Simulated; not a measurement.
Records of electronic-structure calculations.

**AlAu (Pm-3m): the cell at rest**

It takes space group Pm-3m (No. 221, cubic). Conventional cell: a = 3.147 Å, b = 3.147 Å, c = 3.147 Å, α = 90.00°, β = 90.00°, γ = 90.00°. Nearest to Al lie 8 Au at 2.73 Å. Nearest to Au lie 8 Al at 2.73 Å. Farther neighbours are not listed.

```
method                                       : DFT LDA, scalar-relativistic, plane waves, norm-conserving pseudopotentials
program                                      : unnamed code
settings of one run                          : cutoff 1034.03 eV, 12×12×12 k-mesh, Methfessel-Paxton occupations, smearing width 0.15 eV
cost                                         : 4 runs, 31 s in all on 4 threads of Arm Neoverse V1, shared host (the runs of this entry)
notes                                        : Spin-orbit coupling is left out, which can matter for the heavy elements here.
space group after relaxation (within 0.01 Å) : Pm-3m
lattice constant a                           : 3.147 Å
lattice constant b                           : 3.147 Å
lattice constant c                           : 3.147 Å
volume per atom                              : 15.6 Å³
```

The forces vanish by symmetry and the pressure is 0.000 GPa, within the tolerances set. The cell now holds 15.59 Å³/atom. The relaxation keeps the symmetry of its start, so it says nothing on stability against lower symmetry.

[Logs are printed without paths, hosts, clocks, repeated set-up lines and the standing remarks that a program may print on its own settings, such as how far it seeks lower states.]

[Hosts, paths, dates, database ids (printed as entryN), source tags and the programs' standing remarks are cut or masked in the printed files.]
